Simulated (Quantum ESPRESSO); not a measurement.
# Near-edge structure at the O K edge of LiTiO2 (R-3m), part 3 of 4

Aim: the near-edge shape at the O K edge of LiTiO2 (R-3m), and what the core hole does to it.

Quantum ESPRESSO 7.5; X-ray absorption near-edge structure, plane-wave PAW LDA+U, one-electron final states by a Lanczos continued fraction.

So far. Step 2 (Ground state of the crystal): The mesh shows no gap, so the system is treated as a metal and the core electron is put at the Fermi level (neutral cell). Step 3 (Spectrum without a core hole, O atom 2): Main maxima below 24 eV (height): 0.9 eV (1.02), 3.2 eV (1.95), 9.6 eV (2.06), 12.2 eV (1.93), 16.3 eV (0.65) and 17.9 eV (0.59).

### 8. Spectrum with XCH, O atom 2

The Lanczos recursion gives the spectrum without computing empty bands; each polarisation needs a run of its own on the full k mesh. xe0 is set between filled and empty states, and states below it are cut, here at the Fermi level, which holds the excited electron. The file of filecore holds the core orbital, taken from the hole-free data set.

The input, xspectra.in:

```
&input_xspectra
   calculation='xanes_dipole', edge='K'
   prefix='x', outdir='tmp', xiabs=2, xe0=11.7933
   xonly_plot=.false., x_save_file='xanes.sav'
   xniter=3000, xcheck_conv=20, xerror=0.005
   xcoordcrys=.false., xepsilon(1)=1, xepsilon(2)=0, xepsilon(3)=0
/
&plot
   xnepoint=413, xemin=-10, xemax=45, terminator=.true., cut_occ_states=.true.
   xgamma=0.4
/
&pseudos
   filecore='../O.wfc'
/
&cut_occ
   cut_desmooth=0.1, cut_stepl=0.05, cut_stepu=0.05, cut_ierror=1e-5
/
6 6 6 0 0 0
```

xspectra_1.in, as its differences from xspectra.in of step 8:

```diff
@@ -5,3 +5,3 @@
    xniter=3000, xcheck_conv=20, xerror=0.005
-   xcoordcrys=.false., xepsilon(1)=1, xepsilon(2)=0, xepsilon(3)=0
+   xcoordcrys=.false., xepsilon(1)=0, xepsilon(2)=0, xepsilon(3)=1
 /
```

Started as:

```console
OMP_NUM_THREADS=1 mpirun --oversubscribe --bind-to none -np 4 xspectra.x -nk 4 -in xspectra.in > xspectra.out
```

Log:

```text
     [... banner and references ...]
Reading input_file

     calculation: xanes_dipole

     xepsilon  [cartesian coordinates]:   1.000000   0.000000   0.000000

     xonly_plot: FALSE
        => complete calculation: Lanczos + spectrum plot

     filecore (core-wavefunction file): ../O.wfc

     main plot parameters:
        cut_occ_states: TRUE
        gamma_mode:  constant
        -> using xgamma [eV]:  0.40
        xemin [eV]: -10.00
        xemax [eV]:  45.00
        xnepoint:  413
        xe0 [eV]:  11.793300 (energy zero read in input file)

     WARNING: variable ef_r is obsolete

                      Reading SCF save directory: x.save

     tmp/x.save/

     Exchange-correlation= PZ
                           (   1   1   0   0   0   0   0)

     G-vector sticks info

                           Getting the Fermi energy

     From SCF save directory:
        ehomo [eV]:   12.1376 (highest occupied level)
        elumo [eV]:   12.1725 (lowest occupied level)
        ef    [eV]:   12.1376

     -> ef (in eV) will be written in x_save_file

                           Energy zero of the spectrum

     -> ef will NOT be used as energy zero of the spectrum
       (because xe0 read in input file)

     G-vector sticks info

     bravais-lattice index     =            0
     lattice parameter (alat)  =      11.0225  a.u.
     unit-cell volume          =     996.5147 (a.u.)^3
     number of atoms/cell      =           16
     number of atomic types    =            4
     number of electrons       =       109.00
     number of Kohn-Sham states=           68
     kinetic-energy cutoff     =      52.0000  Ry
     charge density cutoff     =     560.0000  Ry
     Exchange-correlation= PZ
                           (   1   1   0   0   0   0   0)
     Hubbard projectors: ortho-atomic
     Hubbard parameters of DFT+U (Dudarev formulation) in eV:
     U(Ti-3d) =  3.0000

     Internal variables: lda_plus_u =T, lda_plus_u_kind = 0

     Internal variables: orbital_resolved =F, hub_pot_fix =F, apply_U = F

     celldm(1)=  11.022515  celldm(2)=   0.000000  celldm(3)=   0.000000
     celldm(4)=   0.000000  celldm(5)=   0.000000  celldm(6)=   0.000000

     crystal axes: (cart. coord. in units of alat)
               a(1) = (  -0.500000   0.866025   0.000000 )
               a(2) = (   0.500000   0.866025   0.000000 )
               a(3) = (   0.000000  -0.577350  -0.859233 )

     reciprocal axes: (cart. coord. in units 2 pi/alat)
               b(1) = ( -1.000000  0.577350 -0.387943 )
               b(2) = (  1.000000  0.577350 -0.387943 )
               b(3) = (  0.000000  0.000000 -1.163829 )

     PseudoPot. #1 for Ti:     Pseudo is Projector augmented-wave + core cor, Zval = 12.0

     ../pp/O.lda-n-kjpaw-1sch.UPF
     Pseudo is Projector augmented-wave + core cor, Zval =  7.0
     Shape of augmentation charge: PSQ
     Using radial grid of 1095 points,  4 beta functions with:
                l(1) =   0
                l(2) =   0
                l(3) =   1
                l(4) =   1
     Q(r) pseudized with 0 coefficients

     ../pp/O.lda-n-kjpaw.UPF
     Pseudo is Projector augmented-wave + core cor, Zval =  6.0
     Shape of augmentation charge: PSQ
     Using radial grid of 1095 points,  4 beta functions with:
                l(1) =   0
                l(2) =   0
                l(3) =   1
                l(4) =   1
     Q(r) pseudized with 0 coefficients

     PseudoPot. #4 for Li:     Pseudo is Projector augmented-wave, Zval =  3.0

     atomic species   valence    mass     pseudopotential
     Ti               12.00     1.00000     Ti( 1.00)
     O0                7.00     1.00000     O ( 1.00)
     O                 6.00     1.00000     O ( 1.00)
     Li                3.00     1.00000     Li( 1.00)

      6 Sym. Ops. (no inversion) found

   Cartesian axes

     site n.     atom                  positions (alat units)
         1        Ti     tau(   1) = (   0.0000000   0.0000000   0.0000000  )
         2        Ti     tau(   2) = (  -0.2500000   0.4330127   0.0000000  )
[...]
eigenvectors (columns):
[...]
occupation matrix ns (before diag.):
[...]
------------------------ ATOM    4 ------------------------
     Tr[ns(  4)] =   2.60496
     eigenvalues:
[...]
eigenvectors (columns):
[...]
occupation matrix ns (before diag.):
[...]
0.022 -0.000  0.220  0.038 -0.000
       0.041  0.000  0.038  0.243  0.000
      -0.000  0.075 -0.000  0.000  0.303

     Number of occupied Hubbard levels =   10.3243

     Atomic wfc used for Hubbard projectors are orthogonalized

     Starting wfcs are   92 atomic wfcs
     Checking if some PAW data can be deallocated...

               Reading core wavefunction file for the absorbing atom

     ../O.wfc successfully read

                              Attributing the PAW radii
                     for the absorbing atom [units: Bohr radius]

        PAW proj 1: r_paw(l= 0)= 1.95  (1.5*r_cut)
        PAW proj 2: r_paw(l= 0)= 1.95  (1.5*r_cut)
        PAW proj 3: r_paw(l= 1)= 2.03  (1.5*r_cut)
        PAW proj 4: r_paw(l= 1)= 2.03  (1.5*r_cut)

        NB: The calculation will not necessary use all these r_paw values.
            - For a edge in the electric-dipole approximation,
              only the r_paw(l=1) values are used.
            - For a K edge in the electric-quadrupole approximation,
              only the r_paw(l=2) values are used.

            - For a L2 or L3 edge in the electric-quadrupole approximation,

              all projectors (s, p and d) are used.

     init_gipaw_1: projectors nearly linearly dependent:
     ntyp =  1, l/n1/n2 =  2 2 1  0.99072326

                          Starting XANES calculation
                     in the electric dipole approximation

     Method of calculation based on the Lanczos recursion algorithm
        - STEP 1: Construction of a kpoint-dependent Lanczos basis,
          in which the Hamiltonian is tridiagonal (each 'iter'
          corresponds to the calculation of one more Lanczos vector)
        - STEP 2: Calculation of the cross-section as a continued fraction
          averaged over the k-points.

     ... Begin STEP 1 ...

        Radial transition matrix element(s) used in the calculation of the
        initial vector of the Lanczos basis (|tilde{phi}_abs> normalized)
        | For PAW proj. (l=1) #1: radial matrix element =   0.161351071
        | For PAW proj. (l=1) #2: radial matrix element =   0.207521030

NB: the    54 k-point are not all listed below because npool=  4
        |-------------------------------------------------------------
        ! k-point #     1:  ( 0.0000,  0.0000, -0.0000),  0.0093,   1
        |-------------------------------------------------------------
 okvan= T
        |   Norm of the initial Lanczos vector: 0.11120430E+00
        |   Estimated error at iter     20:   1.00547907
        |   Estimated error at iter     40:   0.41762223
        |   Estimated error at iter     60:   0.22342011
        |   Estimated error at iter     80:   0.18720005
        |   Estimated error at iter    100:   0.13400479
[...]
!   => CONVERGED at iter    360 with error=  0.00077948
        |-------------------------------------------------------------
        ! k-point #     2:  ( 0.0000,  0.0000, -0.1940),  0.0093,   1
        |-------------------------------------------------------------
 okvan= T
        |   Norm of the initial Lanczos vector: 0.11120684E+00
[...]
!   => CONVERGED at iter    220 with error=  0.00481224
        |-------------------------------------------------------------
     [... 51 further k-points ...]
        ! k-point #    54:  ( 0.1667,  0.2887, -1.1638),  0.0093,   1
        |-------------------------------------------------------------
 okvan= T
        |   Norm of the initial Lanczos vector: 0.11120652E+00
[...]
|   Estimated error at iter    440:   0.00553485
        |   Estimated error at iter    460:   0.00656297
        |   Estimated error at iter    480:   0.00584059
        !   => CONVERGED at iter    500 with error=  0.00418632

     Results of STEP 1 successfully written in x_save_file
     x_save_file name:
     ->  xanes.sav
     x_save_file version:  2

     ... End STEP 1 ...

     ... Begin STEP 2 ...

     The spectrum is calculated using the following parameters:
        xe0 [eV]:   11.7933
        the occupied states are elimintate from the spectrum
        xemin [eV]: -10.00
        xemax [eV]:  45.00
        xnepoint:  413
        constant broadening parameter [eV]:    0.400
        Core level energy [eV]:  -543.1
         (from electron binding energy of neutral atoms in X-ray data booklet)

     Cross-section successfully written in xanes.dat

     ... End STEP 2 ...

                                END JOB XSpectra
```

The job ended after 7.4 min (4 MPI ranks of Arm Neoverse V2, shared host; peak memory 0.31 GiB).

The O K spectrum, O atom 2, excited-electron core hole (neutral cell) (energy from the energy zero of the input (xe0, at the border of filled and empty states); intensity scaled to a mean of 1 over the first 20 eV; the points at xe0, where the cut of filled states can leave a spike, are interpolated; polarised curves are means over the symmetry-equivalent atoms):

| E (eV) | isotropic | ε ⊥ c | ε ∥ c |
| --- | --- | --- | --- |
| -2.0 | 0.07 | 0.06 | 0.07 |
| -1.5 | 0.09 | 0.08 | 0.10 |
| -1.0 | 0.13 | 0.12 | 0.15 |
| -0.5 | 0.23 | 0.20 | 0.29 |
| 0.0 | 0.57 | 0.49 | 0.72 |
| 0.5 | 0.88 | 0.78 | 1.07 |
| 1.0 | 0.91 | 0.92 | 0.90 |
| 1.5 | 0.88 | 1.01 | 0.63 |
| 2.0 | 0.77 | 0.88 | 0.53 |
| 2.5 | 0.99 | 1.07 | 0.84 |
| 3.0 | 1.72 | 1.97 | 1.20 |
| 3.5 | 1.35 | 1.41 | 1.24 |
| 4.0 | 0.79 | 0.76 | 0.85 |
| 4.5 | 0.77 | 0.73 | 0.85 |
| 5.0 | 1.03 | 0.93 | 1.23 |
| 5.5 | 1.36 | 1.13 | 1.82 |
| 6.0 | 1.51 | 1.23 | 2.06 |
| 6.5 | 1.70 | 1.44 | 2.20 |
| 7.0 | 1.74 | 1.68 | 1.84 |
| 7.5 | 1.70 | 1.74 | 1.63 |
| 8.0 | 1.99 | 2.11 | 1.76 |
| 8.5 | 2.23 | 2.34 | 2.00 |
| 9.0 | 1.90 | 1.95 | 1.80 |
| 9.5 | 1.40 | 1.38 | 1.46 |
| 10.0 | 1.06 | 1.10 | 0.97 |
| 10.5 | 1.06 | 1.18 | 0.83 |
| 11.0 | 1.01 | 1.07 | 0.89 |
| 11.5 | 1.36 | 1.33 | 1.40 |
| 12.0 | 1.43 | 1.40 | 1.51 |
| 12.5 | 1.08 | 1.09 | 1.06 |
| 13.0 | 0.80 | 0.80 | 0.78 |
| 13.5 | 0.60 | 0.57 | 0.66 |
| 14.0 | 0.45 | 0.41 | 0.52 |
| 14.5 | 0.40 | 0.41 | 0.37 |
| 15.0 | 0.43 | 0.48 | 0.33 |
| 15.5 | 0.51 | 0.57 | 0.39 |
| 16.0 | 0.57 | 0.63 | 0.45 |
| 16.5 | 0.45 | 0.50 | 0.36 |
| 17.0 | 0.48 | 0.57 | 0.29 |
| 17.5 | 0.57 | 0.69 | 0.33 |
| 18.0 | 0.53 | 0.61 | 0.37 |
| 18.5 | 0.44 | 0.47 | 0.39 |
| 19.0 | 0.38 | 0.37 | 0.38 |
| 19.5 | 0.33 | 0.32 | 0.34 |
| 20.0 | 0.30 | 0.29 | 0.31 |
| 20.5 | 0.30 | 0.29 | 0.31 |
| 21.0 | 0.35 | 0.35 | 0.36 |
| 21.5 | 0.47 | 0.51 | 0.41 |
| 22.0 | 0.53 | 0.55 | 0.47 |
| 22.5 | 0.60 | 0.61 | 0.58 |
| 23.0 | 0.65 | 0.62 | 0.69 |
| 23.5 | 0.62 | 0.58 | 0.71 |
| 24.0 | 0.61 | 0.51 | 0.79 |
| 24.5 | 0.59 | 0.49 | 0.79 |
| 25.0 | 0.60 | 0.47 | 0.86 |
| 25.5 | 0.68 | 0.49 | 1.08 |
| 26.0 | 0.91 | 0.63 | 1.48 |
| 26.5 | 1.05 | 0.73 | 1.69 |
| 27.0 | 1.07 | 0.83 | 1.53 |
| 27.5 | 1.22 | 1.08 | 1.51 |
| 28.0 | 1.30 | 1.25 | 1.42 |
| 28.5 | 1.22 | 1.26 | 1.13 |
| 29.0 | 1.14 | 1.23 | 0.97 |
| 29.5 | 1.11 | 1.25 | 0.85 |
| 30.0 | 1.20 | 1.40 | 0.80 |
| 30.5 | 1.38 | 1.68 | 0.78 |
| 31.0 | 1.36 | 1.69 | 0.71 |
| 31.5 | 1.31 | 1.63 | 0.67 |
| 32.0 | 1.07 | 1.28 | 0.65 |

Main maxima below 24 eV (height): 0.8 eV (0.92), 3.1 eV (1.76), 7.0 eV (1.74), 8.4 eV (2.24), 11.8 eV (1.54) and 23.1 eV (0.65). 

The total-energy difference is 534.90 eV. One term is added: -8.83 eV, since the hole is spin-paired here and a spin-polarised one costs that much less in the free atom (computed apart). The photon energy is then 526.07 eV. The functional leaves an error in such absolute values: in the free atom LDA prices this hole 4.1 eV below PBE (computed apart), and PBE is itself good to a few eV.

### 9. Another broadening

The final state's lifetime shortens with energy, so measured features broaden above the edge; the saved Lanczos coefficients are redrawn with a width that grows.

The input, xspectra_plot.in:

```
&input_xspectra
   calculation='xanes_dipole', edge='K'
   prefix='x', outdir='tmp', xiabs=2, xe0=11.7933
   xonly_plot=.true., x_save_file='xanes.sav'
   xniter=3000, xcheck_conv=20, xerror=0.005
   xcoordcrys=.false., xepsilon(1)=1, xepsilon(2)=0, xepsilon(3)=0
/
&plot
   xnepoint=413, xemin=-10, xemax=45, terminator=.true., cut_occ_states=.true.
   gamma_mode='variable', gamma_energy(1)=4, gamma_energy(2)=25, gamma_value(1)=0.3, gamma_value(2)=2.5
/
&pseudos
   filecore='../O.wfc'
/
&cut_occ
   cut_desmooth=0.1, cut_stepl=0.05, cut_stepu=0.05, cut_ierror=1e-5
/
6 6 6 0 0 0
```

Started as:

```console
OMP_NUM_THREADS=1 xspectra.x -in xspectra_plot.in > xspectra_plot.out
```

Log:

```text
     [... banner and references ...]
Reading input_file
     -------------------------------------------------------------------------

     calculation: xanes_dipole

     xonly_plot: TRUE
        => only the spectrum plot

     main plot parameters:
        cut_occ_states: TRUE
        gamma_mode:  variable
        -> first, constant up to point ( 4.00, 0.30) [eV]
        -> then, linear up to point (25.00, 2.50) [eV]
        -> finally, constant up to xemax
        xemin [eV]: -10.00
        xemax [eV]:  45.00
        xnepoint:  413
[...]
xemin [eV]: -10.00
        xemax [eV]:  45.00
        xnepoint:  413
        energy-dependent broadening parameter:
         -> first, constant up to point ( 4.00, 0.30) [eV]
         -> then, linear up to point (25.00, 2.50) [eV]
         -> finally, constant up to xemax
        Core level energy [eV]:  -543.1
         (from electron binding energy of neutral atoms in X-ray data booklet)

     Cross-section successfully written in xanes.dat

     -------------------------------------------------------------------------
                                END JOB XSpectra
     -------------------------------------------------------------------------
[key lines of the parts left out:]
Fermi level [eV]:  12.1376
```

The job ended after 6.2 s (1 MPI rank; peak memory 0.05 GiB).

With a Lorentzian half width 0.3 eV up to 4 eV, rising linearly to 2.5 eV at 25 eV, the maxima are 0.8 eV (0.96), 3.1 eV (2.01) and 8.3 eV (1.87).

### 10. The atom with a core hole

The transition-state run needs a data set with half a core electron removed.

The input, O.lda-n-kjpaw-1shch.ld1.in:

```
&input
   title='O', zed=8., rel=1, iswitch=3, dft='PZ',
   config='1s1.5 2s2 2p4.5'
/
&inputp
   file_pseudopw='O.lda-n-kjpaw-1shch.UPF', author='',
   lpaw=.true.,
   pseudotype=3,
   lloc=-1,
   rcloc=1.1,
   which_augfun='PSQ',
   rmatch_augfun_nc=.true.,
   nlcc=.true.,
   new_core_ps=.true.,
   rcore=0.7,
   tm=.true.,
   zval=6.5,
   lgipaw_reconstruction=.true., use_paw_as_gipaw=.true.
/
4
2S  1  0  2.00  0.00  1.00  1.30  0.0
2S  1  0  0.00  1.00  1.00  1.30  0.0
2P  2  1  4.50  0.00  0.90  1.35  0.0
2P  2  1  0.00  0.05  0.90  1.35  0.0
```

Started as:

```console
ld1.x < O.lda-n-kjpaw-1shch.ld1.in > O.lda-n-kjpaw-1shch.ld1.out
```

Log:

```text
     [... banner and references ...]
PAW data will be used for GIPAW calculation
     --------------------------- All-electron run ----------------------------

     O
     scalar relativistic calculation

     atomic number is  8.00
     dft =PZ   lsd =0 sic =0 latt =0  beta=0.20 tr2=1.0E-14
     Exchange-correlation= PZ
                           (   1   1   0   0   0   0   0)
     mesh =1095 r(mesh) =  99.04343 a.u. xmin = -7.00 dx = 0.01250
     1 Ry =  13.60569312 eV, c = 137.03599908

     n l     nl                  e(Ry)          e(Ha)          e(eV)
[...]
2 1     2P   1( 4.50)       -0.76947       -0.76948        0.00001

     eps = 2.3E-17  iter =  4

     Etot =    -130.075694 Ry,     -65.037847 Ha,   -1769.769971 eV
     Etotps =   -44.927355 Ry,     -22.463677 Ha,    -611.267805 eV

     Ekin =      40.340910 Ry,      20.170455 Ha,     548.866042 eV
     Encl =    -105.243412 Ry,     -52.621706 Ha,   -1431.909565 eV
     Ehrt =      34.026261 Ry,      17.013130 Ha,     462.950861 eV
     Ecxc =     -14.051114 Ry,      -7.025557 Ha,    -191.175143 eV
     (Ecc =      -0.129215 Ry,      -0.064608 Ha,      -1.758062 eV)

     ---------------------- End of pseudopotential test ----------------------
```

Run time: 0.68 s. Hardware: 1 MPI rank; peak memory 0.12 GiB.

(Part 3 of 4 ends here.)

[Banner, clock and machine lines of the logs are left out without a mark of their own.]

[Logs are printed without paths, hosts, clocks, repeated set-up lines and the standing remarks that a program may print on its own settings, such as how far it seeks lower states.]

[Hosts, paths, dates, database ids (printed as entryN), source tags and the programs' standing remarks are cut or masked in the printed files.]

[Lists of maxima count a maximum above −3 eV only where it reaches 4 % of the highest in the window and stands out from its surroundings by 2 % of it (1.5 % where it reaches 55 %); shoulders and weaker maxima are passed over, and of the rest the first, up to two pre-edge ones and the few strongest are named.]
